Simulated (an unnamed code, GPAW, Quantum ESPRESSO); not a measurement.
# Angle-resolved view of the (100) face of bcc K (4-atom slab), part 7 of 7

Aim: the bands that angle-resolved photoemission would see on the (100) face of bcc K (4-atom slab), and the vacuum level.

unnamed code, Quantum ESPRESSO 7.5 and GPAW 26.7.0; DFT, LDA, plane-wave PAW, default files, scalar-relativistic (the session's first sound run).

So far, work function, upper face (eV): step 3 (relaxing the atoms, LDA) 2.42; step 4 (bands by layer, LDA) 2.39; step 6 (Quantum ESPRESSO: planar potential) 2.40; step 9 (GPAW, plane waves, LDA, GPAW) 2.39.

### Step 10. GPAW with atomic orbitals

This step: DFT, LDA, PAW datasets of GPAW, numerical atomic orbitals (LCAO), scalar-relativistic (GPAW 26.7.0).

An atomic-orbital basis pays off in large cells; this run shows what it costs in accuracy.

run.py reads:

```python
import json
import numpy as np
from ase import Atoms
from ase.parallel import paropen
from gpaw import GPAW, PW, FermiDirac, Mixer, MixerDif, setup_paths

atoms = Atoms(['K', 'K', 'K', 'K'],
              cell=[[5.225, 0.0, 0.0], [0.0, 5.225, 0.0], [0.0, 0.0, 20.8375]],
              scaled_positions=[[1.0, 1.0, 0.677778], [0.5, 0.5, 0.562687], [1.0, 1.0, 0.437313], [0.5, 0.5, 0.322222]],
              pbc=(True, True, True))
params = dict(mode='lcao',
              xc='LDA',
              kpts={'size': (8, 8, 1), 'gamma': True},
              occupations=FermiDirac(0.05),
              nbands=-17,
              maxiter=200,
              txt='gs.txt',
              basis='dzp',
              h=0.2,
              mixer=Mixer(0.05, 8, 80))
atoms.calc = calc = GPAW(**params)
atoms.get_potential_energy()
ef = calc.get_fermi_level()
nk, ns = len(calc.get_ibz_k_points()), calc.get_number_of_spins()
out = dict(free=atoms.get_potential_energy(force_consistent=True), ef=ef, nel=calc.get_number_of_electrons(), cell=atoms.cell[:], frac=atoms.get_scaled_positions(wrap=False),
           eig=[[calc.get_eigenvalues(k, s) for k in range(nk)] for s in range(ns)], forces=atoms.get_forces(apply_constraint=False))
out['v'] = calc.get_electrostatic_potential().mean(axis=(0, 1))
out['site_potential'] = calc.get_atomic_electrostatic_potentials()
dos = calc.dos(shift_fermi_level=False)
e = ef + np.arange(-30, 12, 0.05)
out['e'], out['dos'] = e - ef, dos.raw_dos(e, width=0.15)
kpts = [[0.5, 0.5, 0.0], [0.475, 0.475, 0.0], [0.45, 0.45, 0.0], [0.425, 0.425, 0.0], ..., [0.5, 0.464286, 0.0]]  # list cut here
bands = calc.fixed_density(kpts=kpts, symmetry='off', txt='bands.txt')
out['band_e'] = [[bands.get_eigenvalues(k, s) for k in range(len(kpts))] for s in range(ns)]
bands.write('bands.gpw', mode='all')
with paropen('out.json', 'w') as f:
    json.dump(out, f, default=lambda a: a.tolist())
```

Run with:

```console
OMP_NUM_THREADS=1 mpirun -n 4 gpaw python run.py > run.log
```

Numbers of over 12 decimals in the logs are rounded to 6 here.

The program printed:

```text
__  _  _
 | _ |_)|_||  |
 |__||  | ||/\| - 26.7.0

units:  Angstrom and eV
cores:  4
OpenMP: True

Versions:

Paths:

Git-hashes:

OMP_NUM_THREADS: 1

Environment variables:
  GPAW_CPUPY:          False
  GPAW_DEBUG:          False
  GPAW_MPI_BACKEND:    cgpaw
  GPAW_MPI_OPTIONS:    None
  GPAW_NO_C_EXTENSION: False
  GPAW_NO_GPU_MPI:     False
  GPAW_TRACE:          False
  GPAW_USE_GPUS:       False

Input parameters:
  mode=LCAO(),
  basis={'default': 'dzp'},
  h=0.2,
  kpts=MonkhorstPack(size=(8, 8, 1), gamma=True),
  maxiter=200,
  mixer=Pulay(name='pulay', nmaxold=8, beta=0.05, weight=80, sigma=0.015, g_ss=None),
  nbands=-17,
  occupations=Occupations(name='fermi-dirac', width=0.05, fixmagmom=False),
  xc=XC(name='LDA')
    .------------.
   /|            |
  / |            |
 *  |            |
 |  |            |
 |  |            |
 |  |            |
 |  |            |
 |  |            |
 |  |            |
[...]
K  |            |
[...]
|  |    K       |
[...]
K  |            |
 |  |    K       |
[...]
|  .------------.
 | /            /
 |/            /
 *------------*

Atoms  # Å, Bohr magnetons
|   | symbol |        x |        y |         z |    initial magnetic moments |
|---|--------|----------|----------|-----------|-----------------------------|
| 0 |      K | 5.225000 | 5.225000 | 14.123199 | ( 0.0000,  0.0000,  0.0000) |
| 1 |      K | 2.612500 | 2.612500 | 11.724990 | ( 0.0000,  0.0000,  0.0000) |
| 2 |      K | 5.225000 | 5.225000 |  9.112510 | ( 0.0000,  0.0000,  0.0000) |
| 3 |      K | 2.612500 | 2.612500 |  6.714301 | ( 0.0000,  0.0000,  0.0000) |

Unit cell  # Å
| periodic |        x |        y |         z |   lengths |    angles |
|----------|----------|----------|-----------|-----------|-----------|
|      yes | 5.225000 | 0.000000 |  0.000000 |  5.225000 | 90.000000 |
|      yes | 0.000000 | 5.225000 |  0.000000 |  5.225000 | 90.000000 |
|      yes | 0.000000 | 0.000000 | 20.837500 | 20.837500 | 90.000000 |

Number of symmetries: 8
Symmetry operations  # r_c * U_cc + t_c -> r_c
|   | kind |            matrix            |
|---|------|------------------------------|
| 0 |  E   |  1, 0, 0,  0, 1, 0,  0, 0, 1 |
| 1 |  σ   |  1, 0, 0,  0,-1, 0,  0, 0, 1 |
| 2 |  σ   |  0, 1, 0,  1, 0, 0,  0, 0, 1 |
| 3 |  C4  |  0, 1, 0, -1, 0, 0,  0, 0, 1 |
| 4 |  C4  |  0,-1, 0,  1, 0, 0,  0, 0, 1 |
| 5 |  σ   |  0,-1, 0, -1, 0, 0,  0, 0, 1 |
| 6 |  σ   | -1, 0, 0,  0, 1, 0,  0, 0, 1 |
| 7 |  C2  | -1, 0, 0,  0,-1, 0,  0, 0, 1 |

BZ-sampling:
  Number of BZ points: 64
  Number of IBZ points: 15

  Monkhorst-Pack size: [8, 8, 1]
  Monkhorst-Pack shift: [0.0625, 0.0625, 0.0]

K-points  # in reciprocal-cell coordinates
|     |                                coordinates |     weight |
|-----|--------------------------------------------|------------|
|   0 | (  0.00000000,   0.00000000,   0.00000000) | 0.01562500 |
|   1 | (  0.12500000,   0.00000000,   0.00000000) | 0.06250000 |
|   2 | (  0.12500000,   0.12500000,   0.00000000) | 0.06250000 |
|   3 | (  0.25000000,   0.00000000,   0.00000000) | 0.06250000 |
|   4 | (  0.25000000,   0.12500000,   0.00000000) | 0.12500000 |
|   5 | (  0.25000000,   0.25000000,   0.00000000) | 0.06250000 |
[...]
| ... |                                            |            |
[...]
basis functions: 76
Spin-components: 1 (collinear spins)
Bands:           35
Projectors:      20
Spin-degeneracy: 2
Datatype:        <class 'complex'>

  Storage: CPU
  Wave functions: 638_400 bytes (159_600 per core)

Parallelization:
  kpt:    4
  domain: 1
  band:   1

Density:
  Valence electrons: 36.0
  Components: 1
  Grid points: [ 28  28 104]
  Charge: 0.0  # |e|

Potential:
  Grid points: [ 28  28 104]

species:
  K:
    name:    Potassium
    Z:       19.0
    valence: 9
[...]
Parallelization:
  kpt:    4
  domain: 1
  band:   1

Density:
  Valence electrons: 36.0
  Components: 1
  Grid points: [ 28  28 104]
  Charge: 0.0  # |e|

Potential:
  Grid points: [ 28  28 104]

species:
  K:
    name:    Potassium
    Z:       19.0
    valence: 9
    core:    10
    charge:  0.0  # [|e|]
    file:    K.LDA.gz
    compensation charges:
      type: gauss
      rc: 0.35  # [Å]
      lmax: 2
    cutoffs:
      filter: 1.91  # [Å]
      core: 1.27  # [Å]
    projectors
    | kind |    occ | energy [eV] | rcut [Å] |
    |------|--------|-------------|----------|
    |   3s |  2.000 |     -35.177 |    1.122 |
    |   4s |  1.000 |      -2.428 |    1.122 |
    |   3p |  6.000 |     -18.839 |    1.106 |
    |    p |        |       8.373 |    1.106 |
    |    d |        |       0.000 |    0.937 |

    LCAO basis set for K:
      Name: dzp
      File: K.dzp.basis.gz
      Number of radial functions: 9
      Number of spherical harmonics: 19
        l=0, rc=4.2656 Bohr: 3s-sz confined orbital
        l=0, rc=13.1094 Bohr: 4s-sz confined orbital
        l=1, rc=5.0312 Bohr: 3p-sz confined orbital
        l=1, rc=16.0000 Bohr: 4p-sz confined orbital
        l=0, rc=2.3594 Bohr: 3s-dz split-valence wave
        l=0, rc=8.1719 Bohr: 4s-dz split-valence wave
        l=1, rc=2.8906 Bohr: 3p-dz split-valence wave
        l=1, rc=10.2812 Bohr: 4p-dz split-valence wave
        l=1, rc=13.1094 Bohr: p-type Gaussian polarization
      Number of RI-basis functions 0

Reference energy: -65362.679942  # eV

eigensolver:
  <gpaw.new.lcao.eigensolver.LCAOEigensolver object at 0xeef552abdd0>
density mixing:
  Pulay-Mixer
  Linear mixing parameters: 0.05
  Old densities: 8
  Fourier metric: weight=80, sigma=0.015

occupation numbers:
  Fermi-Dirac:
    width: 0.0500  # eV

FastPoissonSolver using
    Stencil: 6*3+1=19 point O(h^6) finite-difference Laplacian
    FFT axes: [np.int64(0), np.int64(1), np.int64(2)]
    FST axes: []

xc functional:
  name: None
interpolation: tri-quintic # 5. degree polynomial

convergence criteria:
- Maximum [total energy] change in last 3 cyles: 0.0005 eV / valence electron
- Maximum integral of absolute [dens]ity change: 0.0001 electrons / valence electron
- Maximum integral of absolute [eigenst]ate change: 4e-08 eV^2 / valence electron
maximum number of iterations: 200

SCF iterations
|iter     |      energy | eigst |  dens |
|---------|-------------|-------|-------|
|iter:   1|   -4.045830 |      c|       |
|iter:   2|   -3.958264 |      c| -1.33 |
|iter:   3|   -3.743668 |      c| -1.39 |
|iter:   4|   -3.651754 |      c| -1.66 |
|iter:   5|   -3.646043 |      c| -2.00 |
|iter:   6|   -3.647990c|      c| -2.09 |
|iter:   7|   -3.647997c|      c| -3.05 |
|iter:   8|   -3.647965c|      c| -3.24 |
|iter:   9|   -3.647971c|      c| -4.03c|

Converged in 9 steps
Energy contributions relative to reference atoms: (reference = -65362.679942)

Energy contributions:
  Kinetic:           7.121101
  Coulomb:          -6.450159
  Zero:              0.135966
  External:          0.000000
  Xc:               -4.443173
  Entropy:          -0.023411
  Spinorbit:         0.000000
  ----------------------------
  Free energy:      -3.659676
  Extrapolated:     -3.647971

dipole moment: (37.912789, 37.912789, 0.000000)  # |e|*Ang

Fermi level: -0.574
Eigenvalues  # (at kpt = [0.000, 0.000, 0.000])
| band index |      eig [eV] | occ [0-2] |
|------------|---------------|-----------|
|          0 |       -32.857 |     2.000 |
|        ... |               |           |
|         11 |       -16.268 |     2.000 |
|         12 |       -16.268 |     2.000 |
|         13 |       -16.249 |     2.000 |
|         14 |       -16.240 |     2.000 |
|         15 |       -16.240 |     2.000 |
[...]
|         25 |         3.477 |     0.000 |
|         26 |         3.629 |     0.000 |
|        ... |               |           |
|         34 |         6.798 |     0.000 |

No gap
No difference between direct/indirect transitions

Forces  # eV/Ang
|       x |       y |        z |
|---------|---------|----------|
| 0.00000 | 0.00000 |  0.03239 |  # K    0
| 0.00000 | 0.00000 | -0.05137 |  # K    1
| 0.00000 | 0.00000 |  0.05137 |  # K    2
| 0.00000 | 0.00000 | -0.03239 |  # K    3


Max RSS: 469.129  # MiB
```

This step gave:

* free energy: -3.660 eV
* Fermi energy: -0.5742 eV
* work function, upper face: 2.378 eV
* work function, lower face: 2.378 eV
* DOS at the Fermi level: 2.981 states/eV/cell

A(k,E), total over k along the path and E. Zero: Fermi level.

Ten even steps from '_' (0.0 eV⁻¹) to '@' (5.8 eV⁻¹), each cell a mean:
```
==**====##**====--====::__..::..::..::------::::**++****##==
##**%%%%========++==::______::::::==------::--==++%%##**==##
++##**++****++**++==--::::::--++==::::--------::::--##%%@@++
@@%%##++++****==..____________..--==----::..::--++++++****@@
@@%%**##**--....::::::::::::::::----::::--====--....::++%%@@
====--::..::::..________..________::++==::..::--==++==--++==
__..::::::..__..::::::......::::::....--==++====--==++--..__
______::..::::..______........____..::::==++++++==::________
________..::..::::::..______..::::::..::::..________________
____________::::....::::::::::....::::______________________
________________..::::::::::::::..__________________________
____________________________________________________________
____________________________________________________________
____________________________________________________________
____________________________________________________________
____________________________________________________________
____________________________________________________________
____________________________________________________________
____________________________________________________________
____________________________________________________________
____________________________________________________________
____________________________________________________________
```
Columns: k along the path (Å⁻¹) from 0 to 2.05; rows upwards: E (eV) from -7.7 to 3.07.

Peaks of A(k,E) at the labelled points: for each region the eleven nearest the zero at most, each over 6 % of that point's highest, and the highest may be left out; weight and spread sum the levels within three half widths or 0.3 eV, so near peaks share levels. Peaks of the spectral function, the first 40 of 44 rows:

| point | weight on | E (eV) | A (1/eV) | weight near the peak | rms spread of levels (eV) |
| --- | --- | --- | --- | --- | --- |
| M | total | 0.74 | 12.38 | 4 | 0.024 |
| M | total | 1.3 | 7.547 | 4 | 0.146 |
| M | total | 1.58 | 7.455 | 4 | 0.146 |
| M | total | 2.22 | 7.095 | 2 | 0 |
| M | total | 2.6 | 7.043 | 2 | 0 |
| M | top | 0.74 | 1.835 | 0.569 | 0.024 |
| M | top | 1.3 | 2.548 | 1.453 | 0.146 |
| M | top | 1.58 | 2.777 | 1.453 | 0.146 |
| M | top | 2.22 | 2.569 | 0.724 | 0 |
| M | top | 2.6 | 2.741 | 0.788 | 0 |
| M | middle | 0.74 | 4.73 | 1.565 | 0.024 |
| M | middle | 1.28 | 0.537 | 0.103 | 0 |
| M | middle | 1.58 | 0.419 | 0.187 | 0.145 |
| M | middle | 2.22 | 1.613 | 0.476 | 0 |
| M | middle | 2.6 | 1.156 | 0.323 | 0 |
| Γ | total | -2.18 | 3.245 | 1 | 0 |
| Γ | total | -1.44 | 3.279 | 1 | 0 |
| Γ | total | -0.34 | 3.251 | 1 | 0 |
| Γ | total | 0.74 | 3.257 | 1 | 0 |
| Γ | total | 1.76 | 3.25 | 1 | 0 |
| Γ | top | -2.18 | 0.513 | 0.154 | 0 |
| Γ | top | -1.44 | 1.135 | 0.35 | 0 |
| Γ | top | -0.34 | 1.14 | 0.352 | 0 |
| Γ | top | 0.74 | 1.104 | 0.34 | 0 |
| Γ | top | 1.76 | 1.103 | 0.341 | 0 |
| Γ | middle | -2.18 | 1.123 | 0.352 | 0 |
| Γ | middle | -0.34 | 0.78 | 0.243 | 0 |
| Γ | middle | 0.74 | 0.199 | 0.058 | 0 |
| Γ | middle | 1.76 | 0.426 | 0.13 | 0 |
| X | total | -0.66 | 6.525 | 2 | 0 |
| X | total | 0.04 | 6.532 | 2 | 0 |
| X | total | 1.06 | 6.52 | 2 | 0 |
| X | total | 2.1 | 6.497 | 2 | 0 |
| X | total | 3.12 | 6.405 | 2 | 0 |
| X | top | -0.66 | 1.083 | 0.322 | 0 |
| X | top | 0.04 | 2.329 | 0.721 | 0 |
| X | top | 1.06 | 2.299 | 0.706 | 0 |
| X | top | 2.1 | 2.334 | 0.719 | 0 |
| X | top | 3.12 | 2.273 | 0.71 | 0 |
| X | middle | -0.66 | 2.172 | 0.679 | 0 |

The planar mean, electrostatic potential oscillates, so the rows of the table below give means over windows of 1 Å about each position, cut where the curve ends. Its maxima inside the range that stand out by 2 % of the span (Å: eV): 7.9: 0.610, 10.4: 0.965, 12.9: 0.610. Its minima: 6.7: -4.84, 9.1: -4.67, 11.7: -4.67, 14.1: -4.84.

From the Fermi level. Planar mean, electrostatic potential against z; means over each step:

| z (Å) | planar mean, electrostatic potential (eV) |
| --- | --- |
| 0 | 2.38 |
| 1 | 2.38 |
| 2 | 2.38 |
| 3 | 2.36 |
| 4 | 2.26 |
| 5 | 1.82 |
| 6 | -0.562 |
| 7 | -2.91 |
| 8 | 0.286 |
| 9 | -3.24 |
| 10 | 0.106 |
| 11 | -0.535 |
| 12 | -2.80 |
| 13 | 0.275 |
| 14 | -3.37 |
| 15 | 0.191 |
| 16 | 1.93 |
| 17 | 2.29 |
| 18 | 2.36 |
| 19 | 2.38 |
| 20 | 2.38 |

The DOS has structure finer than the step of the table below, so its rows give means over 0.5 eV, whole bins alone (the curve runs from -17.4 to 3.7 eV). Peaks (eV: height): -15.70: 46.7, 2.20: 7.64.

Table of DOS by E, zero at the Fermi level; means over each step:

| E (eV) | DOS (states/eV/cell) |
| --- | --- |
| -17.0 | 0 |
| -16.5 | 0.207 |
| -16.0 | 30.0 |
| -15.5 | 17.8 |
| -15.0 | 0.00365 |
| -14.5 | 0 |
| -14.0 | 0 |
| -13.5 | 0 |
| -13.0 | 0 |
| -12.5 | 0 |
| -12.0 | 0 |
| -11.5 | 0 |
| -11.0 | 0 |
| -10.5 | 0 |
| -10.0 | 0 |
| -9.5 | 0 |
| -9.0 | 0 |
| -8.5 | 0 |
| -8.0 | 0 |
| -7.5 | 0 |
| -7.0 | 0 |
| -6.5 | 0 |
| -6.0 | 0 |
| -5.5 | 0 |
| -5.0 | 0 |
| -4.5 | 0 |
| -4.0 | 0 |
| -3.5 | 0 |
| -3.0 | 0 |
| -2.5 | 0.0474 |
| -2.0 | 0.832 |
| -1.5 | 1.43 |
| -1.0 | 1.98 |
| -0.5 | 2.59 |
| 0.0 | 3.32 |
| 0.5 | 3.22 |
| 1.0 | 4.98 |
| 1.5 | 4.39 |
| 2.0 | 6.12 |
| 2.5 | 5.10 |
| 3.0 | 5.49 |

Levels are drawn here with a half width of 0.1 eV, so heights of A(k,E) don't compare between steps with other widths.

### Step 11. One cell, several programs

Same cell, functional and SCF mesh; potentials, basis and cutoffs are each program's own. Levels count from each run's own zero. The LCAO run uses a double-zeta polarised basis, which isn't converged: its levels can miss those of plane waves by tenths of an eV or more, filled ones included.

| quantity | unnamed code | QE | GPAW | GPAW LCAO |
| --- | --- | --- | --- | --- |
| work function, upper face (eV) | 2.39 | 2.40 | 2.39 | 2.38 |
| level at M (eV) | 0.54 | 0.54 | 0.54 | 0.71 |
| level at M (eV) | 0.76 | 0.77 | 0.76 | 0.76 |
| level at M (eV) | 1.21 | 1.22 | 1.21 | 1.29 |
| level at M (eV) | 1.28 | 1.28 | 1.27 | 1.29 |
| level at Γ (eV) | -1.36 | -1.36 | -1.36 | -1.44 |
| level at Γ (eV) | -0.31 | -0.31 | -0.31 | -0.34 |
| level at Γ (eV) | 0.67 | 0.67 | 0.67 | 0.74 |
| level at Γ (eV) | 1.44 | 1.45 | 1.44 | - |
| level at X (eV) | -0.60 | -0.60 | -0.60 | -0.66 |
| level at X (eV) | 0.03 | 0.03 | 0.03 | 0.03 |
| level at X (eV) | 0.99 | 0.99 | 0.99 | 1.06 |
| level at X (eV) | 1.81 | 1.81 | 1.81 | 2.10 |

### Step 12. What came out

```
work function : 2.39 eV
```

**Reading.** The Fermi level of the (100) face of bcc K (4-atom slab) lies 2.39 eV below the vacuum. At 21.2 eV the valence spectrum has its highest listed peaks within 10.8 eV at 0.5 eV (K 4s) and 0.9 eV (K 4s). At 1486.7 eV the valence spectrum has its highest listed peaks within 13 eV at 0.5 eV (K 4s) and 1.0 eV (K 4s), and the deeper K 3p line at 15.8 eV is higher still (without the spin–orbit splitting that a measurement shows). The shell named is the one with most of the intensity, cross sections included, not always the one with most states there. The plane-wave programs agree on the work function, upper face to 0.01 eV. Over the 12 levels in this table, those of QE differ from the unnamed code's by 0.001 eV on average and 0.003 eV at most, matching each to the nearest level within 0.3 eV. Over the 12 levels in this table, those of GPAW differ from the unnamed code's by 0.001 eV on average and 0.004 eV at most, matching each to the nearest level within 0.3 eV. Over the 11 levels in this table, those of GPAW LCAO differ from the unnamed code's by 0.078 eV on average and 0.283 eV at most, matching each to the nearest level within 0.3 eV; 1 of 12 found no partner that near. Small or evenly spaced maxima in the DOS and spectra can be ripples of the k-mesh or the slab's few quantum-well levels. The slab's own atoms span 7.4 Å, so bulk bands appear as a few quantum-well levels, and states of the two faces can mix.

[Logs are printed without paths, hosts, clocks, repeated set-up lines and the standing remarks that a program may print on its own settings, such as how far it seeks lower states.]

[Hosts, paths, dates, database ids (printed as entryN), source tags and the programs' standing remarks are cut or masked in the printed files.]

[Maps of the electrostatic potential energy from the unnamed code leave out the sawtooth potential of an applied field or a dipole correction, so their vacuum need not be flat; work functions include it.]
